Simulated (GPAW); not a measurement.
# Monolayer P: surface electronic structure, part 2 of 4

How far below the vacuum do the levels of monolayer P lie, and where along the normal do they sit?

GPAW 26.7.0; DFT, PBEsol, PAW datasets of GPAW, plane waves, scalar-relativistic.

So far: Starting point; The crystal that the slab is cut from.

## Step 3: Relaxation

Levels and vacuum steps follow bond lengths, so the atoms are relaxed first.

The cell differs from the one that the last finished run ended in (a 5.498 → 4.379 Å, b 5.498 → 3.316 Å, c 4.379 → 17.131 Å, γ 144.9 → 90.0°).

The input, run.py:

```python
import json
import numpy as np
from ase import Atoms
from ase.parallel import paropen
from gpaw import GPAW, PW, FermiDirac, Mixer, MixerDif, setup_paths
from ase.constraints import FixAtoms
from ase.optimize import BFGS

setup_paths.insert(0, '.')
atoms = Atoms(['P', 'P', 'P', 'P'],
              cell=[[4.3793, 0.0, 0.0], [0.0, 3.3164, 0.0], [0.0, 0.0, 17.130768]],
              scaled_positions=[[0.41932, 0.0, 0.562191], [0.08068, 0.5, 0.562191], [0.91932, 0.5, 0.437809], [0.58068, 0.0, 0.437809]],
              pbc=(True, True, True))
params = dict(mode=PW(420),
              xc='PBEsol',
              kpts={'size': (6, 6, 1), 'gamma': True},
              occupations=FermiDirac(0.02),
              nbands=-8,
              maxiter=200,
              txt='gs.txt',
              mixer=Mixer(0.05, 8, 80))
atoms.calc = calc = GPAW(**params)
opt = BFGS(atoms, trajectory='relax.traj', logfile='relax.log')
done = opt.run(fmax=0.03, steps=45)
atoms.get_potential_energy()
ef = calc.get_fermi_level()
nk, ns = len(calc.get_ibz_k_points()), calc.get_number_of_spins()
out = dict(free=atoms.get_potential_energy(force_consistent=True), ef=ef, nel=calc.get_number_of_electrons(), cell=atoms.cell[:], frac=atoms.get_scaled_positions(wrap=False),
           eig=[[calc.get_eigenvalues(k, s) for k in range(nk)] for s in range(ns)], forces=atoms.get_forces(apply_constraint=False), done=bool(done))
out['v'] = calc.get_electrostatic_potential().mean(axis=(0, 1))
with paropen('out.json', 'w') as f:
    json.dump(out, f, default=lambda a: a.tolist())
```

Launch:

```bash
$ gpaw-setup -f PBEsol P > setup.log
$ OMP_NUM_THREADS=1 mpirun -n 4 gpaw python run.py > run.log
```

Numbers of over 12 decimals in the logs are rounded to 6 here.

Output:

```text
__  _  _
 | _ |_)|_||  |
 |__||  | ||/\| - 26.7.0

units:  Angstrom and eV
cores:  4
OpenMP: True

Versions:

Paths:

Git-hashes:

OMP_NUM_THREADS: 1

Environment variables:
  GPAW_CPUPY:          False
  GPAW_DEBUG:          False
  GPAW_MPI_BACKEND:    cgpaw
  GPAW_MPI_OPTIONS:    None
  GPAW_NO_C_EXTENSION: False
  GPAW_NO_GPU_MPI:     False
  GPAW_TRACE:          False
  GPAW_USE_GPUS:       False

Input parameters:
  mode=PW(ecut=420.0),
  kpts=MonkhorstPack(size=(6, 6, 1), gamma=True),
  maxiter=200,
  mixer=Pulay(name='pulay', nmaxold=8, beta=0.05, weight=80, sigma=0.015, g_ss=None),
  nbands=-8,
  occupations=Occupations(name='fermi-dirac', width=0.02, fixmagmom=False),
  xc=XC(name='PBEsol')

Diagonalizing LCAO Hamiltonian
Converting LCAO to pw mode
   .----------.
  /|          |
 * |          |
 | |          |
 | |          |
 | |          |
 | |          |
 | |          |
 | |          |
 | |          |
 | P          |
 | |  P       |
 | |          |
 | |        P |
 | |   P      |
 | |          |
 | |          |
 | |          |
 | |          |
 | |          |
 | |          |
 | .----------.
 |/          /
 *----------*

Atoms  # Å, Bohr magnetons
|   | symbol |        x |        y |        z |    initial magnetic moments |
|---|--------|----------|----------|----------|-----------------------------|
| 0 |      P | 1.836328 | 0.000000 | 9.630764 | ( 0.0000,  0.0000,  0.0000) |
| 1 |      P | 0.353322 | 1.658200 | 9.630764 | ( 0.0000,  0.0000,  0.0000) |
| 2 |      P | 4.025978 | 1.658200 | 7.500004 | ( 0.0000,  0.0000,  0.0000) |
| 3 |      P | 2.542972 | 0.000000 | 7.500004 | ( 0.0000,  0.0000,  0.0000) |

Unit cell  # Å
| periodic |        x |        y |         z |   lengths |    angles |
|----------|----------|----------|-----------|-----------|-----------|
|      yes | 4.379300 | 0.000000 |  0.000000 |  4.379300 | 90.000000 |
|      yes | 0.000000 | 3.316400 |  0.000000 |  3.316400 | 90.000000 |
|      yes | 0.000000 | 0.000000 | 17.130768 | 17.130768 | 90.000000 |

Number of symmetries: 4
Symmetry operations  # r_c * U_cc + t_c -> r_c
|   | kind |            matrix            |
|---|------|------------------------------|
| 0 |  E   |  1, 0, 0,  0, 1, 0,  0, 0, 1 |
| 1 |  σ   |  1, 0, 0,  0,-1, 0,  0, 0, 1 |
| 2 |  C2  | -1, 0, 0,  0, 1, 0,  0, 0,-1 |
| 3 |  i   | -1, 0, 0,  0,-1, 0,  0, 0,-1 |

BZ-sampling:
  Number of BZ points: 36
  Number of IBZ points: 16

  Monkhorst-Pack size: [6, 6, 1]
  Monkhorst-Pack shift: [0.083333, 0.083333, 0.0]

K-points  # in reciprocal-cell coordinates
|     |                                coordinates |     weight |
|-----|--------------------------------------------|------------|
|   0 | (  0.00000000,   0.00000000,   0.00000000) | 0.02777778 |
|   1 | (  0.00000000,   0.16666667,   0.00000000) | 0.05555556 |
|   2 | (  0.00000000,   0.33333333,   0.00000000) | 0.05555556 |
|   3 | (  0.00000000,   0.50000000,   0.00000000) | 0.02777778 |
|   4 | (  0.16666667,   0.00000000,   0.00000000) | 0.05555556 |
|   5 | (  0.16666667,   0.16666667,   0.00000000) | 0.11111111 |
|   6 | (  0.16666667,   0.33333333,   0.00000000) | 0.11111111 |
|   7 | (  0.16666667,   0.50000000,   0.00000000) | 0.05555556 |
|   8 | (  0.33333333,   0.00000000,   0.00000000) | 0.05555556 |
|   9 | (  0.33333333,   0.16666667,   0.00000000) | 0.11111111 |
| ... |                                            |            |
|  15 | (  0.50000000,   0.50000000,   0.00000000) | 0.02777778 |

Plane wave coefficients: 4905
Cutoff: 420.0 eV

Spin-components: 1 (collinear spins)
Bands:           18
Projectors:      20
Spin-degeneracy: 2
Datatype:        complex128

  Storage: CPU
  Wave functions: 22_602_240 bytes (5_650_560 per core)
  Projectors: 22_602_240 bytes (5_650_560 per core)

Parallelization:
  kpt:    4
  domain: 1
  band:   1

Density:
  Valence electrons: 20.0
  Components: 1
  Grid points: [21 16 81]
  Charge: 0.0  # |e|

Potential:
  Grid points: [21 16 81]

species:
  P:
    name:    Phosphorus
    Z:       15.0
    valence: 5
    core:    10
    charge:  0.0  # [|e|]
    compensation charges:
      type: gauss
      rc: 0.30  # [Å]
      lmax: 2
    cutoffs:
      filter: 1.69  # [Å]
      core: 1.81  # [Å]
    projectors
    | kind |    occ | energy [eV] | rcut [Å] |
    |------|--------|-------------|----------|
    |   3s |  2.000 |     -13.916 |    0.953 |
    |   3p |  3.000 |      -5.479 |    0.953 |
    |    s |        |      13.296 |    0.953 |
    |    p |        |      21.732 |    0.953 |
    |    d |        |       0.000 |    0.953 |

    Using partial waves for P as LCAO basis

Reference energy: -37147.566971  # eV

eigensolver:
  PPCG
  Converge bands: occupied
  niter=2

density mixing:
  Pulay-Mixer
  Linear mixing parameters: 0.05
  Old densities: 8
  Fourier metric: weight=80, sigma=0.015

occupation numbers:
  Fermi-Dirac:
    width: 0.0200  # eV

poisson solver:
  ecut: 3360.0  # eV

xc functional:
  name: PBEsol with 2 nearest neighbor stencil

Initialization done in: 1.163 s

convergence criteria:
- Maximum [total energy] change in last 3 cyles: 0.0005 eV / valence electron
- Maximum integral of absolute [dens]ity change: 0.0001 electrons / valence electron
- Maximum integral of absolute [eigenst]ate change: 4e-08 eV^2 / valence electron
maximum number of iterations: 200

SCF iterations
|iter     |     time |      energy | eigst |  dens |
|---------|----------|-------------|-------|-------|
|iter:   1|       0s |  -22.783478 | +0.19 |       |
|iter:   2|       0s |  -22.827103 | -1.36 | -1.00 |
|iter:   3|       0s |  -22.689004 | -2.38 | -1.04 |
|iter:   4|       1s |  -22.678976 | -2.81 | -1.43 |
|iter:   5|       1s |  -22.675825 | -3.12 | -1.85 |
|iter:   6|       2s |  -22.675036c| -4.06 | -2.13 |
|iter:   7|       2s |  -22.674440c| -4.03 | -2.39 |
|iter:   8|       3s |  -22.674435c| -5.32 | -2.87 |
|iter:   9|       3s |  -22.674410c| -5.27 | -2.89 |
|iter:  10|       3s |  -22.674394c| -5.64 | -3.29 |
|iter:  11|       4s |  -22.674393c| -6.59 | -3.66 |
|iter:  12|       4s |  -22.674393c| -7.11 | -4.02c|
|iter:  13|       5s |  -22.674393c| -7.60c| -4.49c|

Converged in 13 steps
SCF loop duration: 5.340 s (0.411 s/step)
Energy contributions relative to reference atoms: (reference = -37147.566971)

Energy contributions:
  Kinetic:          22.938337
  Coulomb:         -22.318938
  Zero:             -0.085878
  External:          0.000000
  Xc:              -23.207914
  Entropy:          -0.000000
  Spinorbit:         0.000000
  ----------------------------
  Free energy:     -22.674393
  Extrapolated:    -22.674393

dipole moment: (0.000006, -17.980821, 0.000024)  # |e|*Ang

Fermi level: -1.202
Eigenvalues  # (at kpt = [0.000, 0.000, 0.000])
| band index |      eig [eV] | occ [0-2] |
|------------|---------------|-----------|
|          0 |       -16.757 |     2.000 |
|        ... |               |           |
|          2 |       -10.496 |     2.000 |
|          3 |        -7.374 |     2.000 |
|          4 |        -6.307 |     2.000 |
|          5 |        -5.992 |     2.000 |
|          6 |        -5.147 |     2.000 |
|          7 |        -3.473 |     2.000 |
|          8 |        -3.402 |     2.000 |
|          9 |        -1.522 |     2.000 |
|         10 |        -0.882 |     0.000 |
|         11 |        -0.184 |     0.000 |
|         12 |         1.018 |     0.000 |
|         13 |         1.896 |     0.000 |
|         14 |         2.873 |     0.000 |
|         15 |         2.903 |     0.000 |
|         16 |         4.015 |     0.000 |
[...]
Gap: 0.640 eV
Transition (v -> c):
  (s=0, k=0, n=9, [0.00, 0.00, 0.00]) -> (s=0, k=0, n=10, [0.00, 0.00, 0.00])
No difference between direct/indirect transitions

Forces  # eV/Ang
|        x |       y |        z |
|----------|---------|----------|
|  0.01065 | 0.00000 | -0.06444 |  # P    0
| -0.01065 | 0.00000 | -0.06445 |  # P    1
|  0.01065 | 0.00000 |  0.06445 |  # P    2
| -0.01065 | 0.00000 |  0.06444 |  # P    3

Force computation time: 0.074  # s
   .----------.
  /|          |
 * |          |
 | |          |
 | |          |
[...]
| P          |
 | |  P       |
[...]
| |        P |
 | |   P      |
[...]
| .----------.
 |/          /
 *----------*

Atoms  # Å, Bohr magnetons
|   | symbol |        x |        y |        z |    initial magnetic moments |
|---|--------|----------|----------|----------|-----------------------------|
| 0 |      P | 1.836480 | 0.000000 | 9.629843 | ( 0.0000,  0.0000,  0.0000) |
| 1 |      P | 0.353170 | 1.658200 | 9.629843 | ( 0.0000,  0.0000,  0.0000) |
| 2 |      P | 4.026130 | 1.658200 | 7.500925 | ( 0.0000,  0.0000,  0.0000) |
| 3 |      P | 2.542820 | 0.000000 | 7.500925 | ( 0.0000,  0.0000,  0.0000) |

Unit cell  # Å
| periodic |        x |        y |         z |   lengths |    angles |
|----------|----------|----------|-----------|-----------|-----------|
|      yes | 4.379300 | 0.000000 |  0.000000 |  4.379300 | 90.000000 |
|      yes | 0.000000 | 3.316400 |  0.000000 |  3.316400 | 90.000000 |
|      yes | 0.000000 | 0.000000 | 17.130768 | 17.130768 | 90.000000 |

Initialization done in: 0.142 s

convergence criteria:
- Maximum [total energy] change in last 3 cyles: 0.0005 eV / valence electron
- Maximum integral of absolute [dens]ity change: 0.0001 electrons / valence electron
- Maximum integral of absolute [eigenst]ate change: 4e-08 eV^2 / valence electron
maximum number of iterations: 200

SCF iterations
|iter     |     time |      energy | eigst |  dens |
|---------|----------|-------------|-------|-------|
|iter:   1|       5s |  -22.674679c| -5.10 |       |
|iter:   2|       6s |  -22.674661c| -6.74 | -3.18 |
|iter:   3|       6s |  -22.674610c| -5.40 | -3.25 |
|iter:   4|       6s |  -22.674610c| -7.26 | -3.86 |
|iter:   5|       7s |  -22.674606c| -7.39 | -3.90 |
|iter:   6|       7s |  -22.674606c| -7.21 | -4.17c|
|iter:   7|       8s |  -22.674606c| -7.75c| -4.22c|

Converged in 7 steps
SCF loop duration: 2.853 s (0.408 s/step)
Energy contributions relative to reference atoms: (reference = -37147.566971)

Energy contributions:
  Kinetic:          23.015376
  Coulomb:         -22.371615
  Zero:             -0.088951
  External:          0.000000
  Xc:              -23.229415
  Entropy:          -0.000000
  Spinorbit:         0.000000
  ----------------------------
  Free energy:     -22.674606
  Extrapolated:    -22.674606

dipole moment: (-0.000023, -17.980559, -0.000089)  # |e|*Ang

Fermi level: -1.200
Eigenvalues  # (at kpt = [0.000, 0.000, 0.000])
| band index |      eig [eV] | occ [0-2] |
|------------|---------------|-----------|
[...]
|        ... |               |           |
[...]
Gap: 0.650 eV
Transition (v -> c):
  (s=0, k=0, n=9, [0.00, 0.00, 0.00]) -> (s=0, k=0, n=10, [0.00, 0.00, 0.00])
No difference between direct/indirect transitions

Forces  # eV/Ang
|        x |       y |        z |
|----------|---------|----------|
|  0.00434 | 0.00000 | -0.04712 |  # P    0
| -0.00434 | 0.00000 | -0.04712 |  # P    1
|  0.00434 | 0.00000 |  0.04712 |  # P    2
| -0.00434 | 0.00000 |  0.04712 |  # P    3

Force computation time: 0.073  # s
   .----------.
  /|          |
 * |          |
[...]
| |          |
 | P          |
 | |  P       |
 | |          |
 | |        P |
 | |   P      |
 | |          |
 | |          |
 | |          |
 | |          |
 | |          |
 | |          |
 | .----------.
 |/          /
 *----------*

Atoms  # Å, Bohr magnetons
|   | symbol |        x |        y |        z |    initial magnetic moments |
|---|--------|----------|----------|----------|-----------------------------|
| 0 |      P | 1.836709 | 0.000000 | 9.627385 | ( 0.0000,  0.0000,  0.0000) |
| 1 |      P | 0.352941 | 1.658200 | 9.627385 | ( 0.0000,  0.0000,  0.0000) |
| 2 |      P | 4.026359 | 1.658200 | 7.503383 | ( 0.0000,  0.0000,  0.0000) |
| 3 |      P | 2.542591 | 0.000000 | 7.503383 | ( 0.0000,  0.0000,  0.0000) |

Unit cell  # Å
| periodic |        x |        y |         z |   lengths |    angles |
|----------|----------|----------|-----------|-----------|-----------|
|      yes | 4.379300 | 0.000000 |  0.000000 |  4.379300 | 90.000000 |
|      yes | 0.000000 | 3.316400 |  0.000000 |  3.316400 | 90.000000 |
|      yes | 0.000000 | 0.000000 | 17.130768 | 17.130768 | 90.000000 |

Initialization done in: 0.136 s

convergence criteria:
- Maximum [total energy] change in last 3 cyles: 0.0005 eV / valence electron
- Maximum integral of absolute [dens]ity change: 0.0001 electrons / valence electron
- Maximum integral of absolute [eigenst]ate change: 4e-08 eV^2 / valence electron
maximum number of iterations: 200

SCF iterations
|iter     |     time |      energy | eigst |  dens |
|---------|----------|-------------|-------|-------|
|iter:   1|       8s |  -22.675471c| -4.22 |       |
|iter:   2|       9s |  -22.675324c| -5.88 | -2.73 |
|iter:   3|       9s |  -22.674915c| -4.50 | -2.80 |
|iter:   4|       9s |  -22.674914c| -6.36 | -3.40 |
|iter:   5|      10s |  -22.674879c| -6.39 | -3.45 |
|iter:   6|      10s |  -22.674877c| -6.34 | -3.73 |
|iter:   7|      11s |  -22.674876c| -6.86 | -3.76 |
|iter:   8|      11s |  -22.674876c| -7.98c| -4.44c|

Converged in 8 steps
SCF loop duration: 3.352 s (0.419 s/step)
Energy contributions relative to reference atoms: (reference = -37147.566971)

Energy contributions:
  Kinetic:          23.268292
  Coulomb:         -22.564193
  Zero:             -0.089450
  External:          0.000000
  Xc:              -23.289525
  Entropy:          -0.000000
  Spinorbit:         0.000000
  ----------------------------
  Free energy:     -22.674876
  Extrapolated:    -22.674876

dipole moment: (-0.000026, -17.980268, -0.000102)  # |e|*Ang

Fermi level: -1.193
Eigenvalues  # (at kpt = [0.000, 0.000, 0.000])
| band index |      eig [eV] | occ [0-2] |
|------------|---------------|-----------|
[...]
|        ... |               |           |
[...]
|         10 |        -0.855 |     0.000 |
|         11 |        -0.192 |     0.000 |
|         12 |         1.016 |     0.000 |
|         13 |         1.869 |     0.000 |
|         14 |         2.875 |     0.000 |
|         15 |         2.905 |     0.000 |
|         16 |         4.015 |     0.000 |
|         17 |         4.551 |     0.000 |

Gap: 0.675 eV
Transition (v -> c):
  (s=0, k=0, n=9, [0.00, 0.00, 0.00]) -> (s=0, k=0, n=10, [0.00, 0.00, 0.00])
No difference between direct/indirect transitions

Forces  # eV/Ang
|        x |       y |        z |
|----------|---------|----------|
| -0.00959 | 0.00000 | -0.00769 |  # P    0
|  0.00959 | 0.00000 | -0.00769 |  # P    1
| -0.00959 | 0.00000 |  0.00769 |  # P    2
|  0.00959 | 0.00000 |  0.00769 |  # P    3

Force computation time: 0.075  # s
```

It took 15 s on 4 MPI ranks of Intel Xeon Platinum 8488C (Sapphire Rapids), shared host.

No atom moved by 0.005 Å in the relaxation.

A gap read on the k-mesh alone can miss the band edges.

Numbers from this step:

* free energy: -22.67 eV
* Fermi energy: -1.193 eV
* gap on the k-mesh: 0.6752 eV
* ionisation potential, upper face: 4.895 eV
* upper vacuum level less the lowest empty level (Kohn–Sham affinity): 4.220 eV
* ionisation potential, lower face: 4.895 eV

[end of part 2 of 4]

[Logs are printed without paths, hosts, clocks, repeated set-up lines and the standing remarks that a program may print on its own settings, such as how far it seeks lower states.]

[Hosts, paths, dates, database ids (printed as entryN), source tags and the programs' standing remarks are cut or masked in the printed files.]

[Maps of the electrostatic potential energy from the unnamed code leave out the sawtooth potential of an applied field or a dipole correction, so their vacuum need not be flat; work functions include it.]
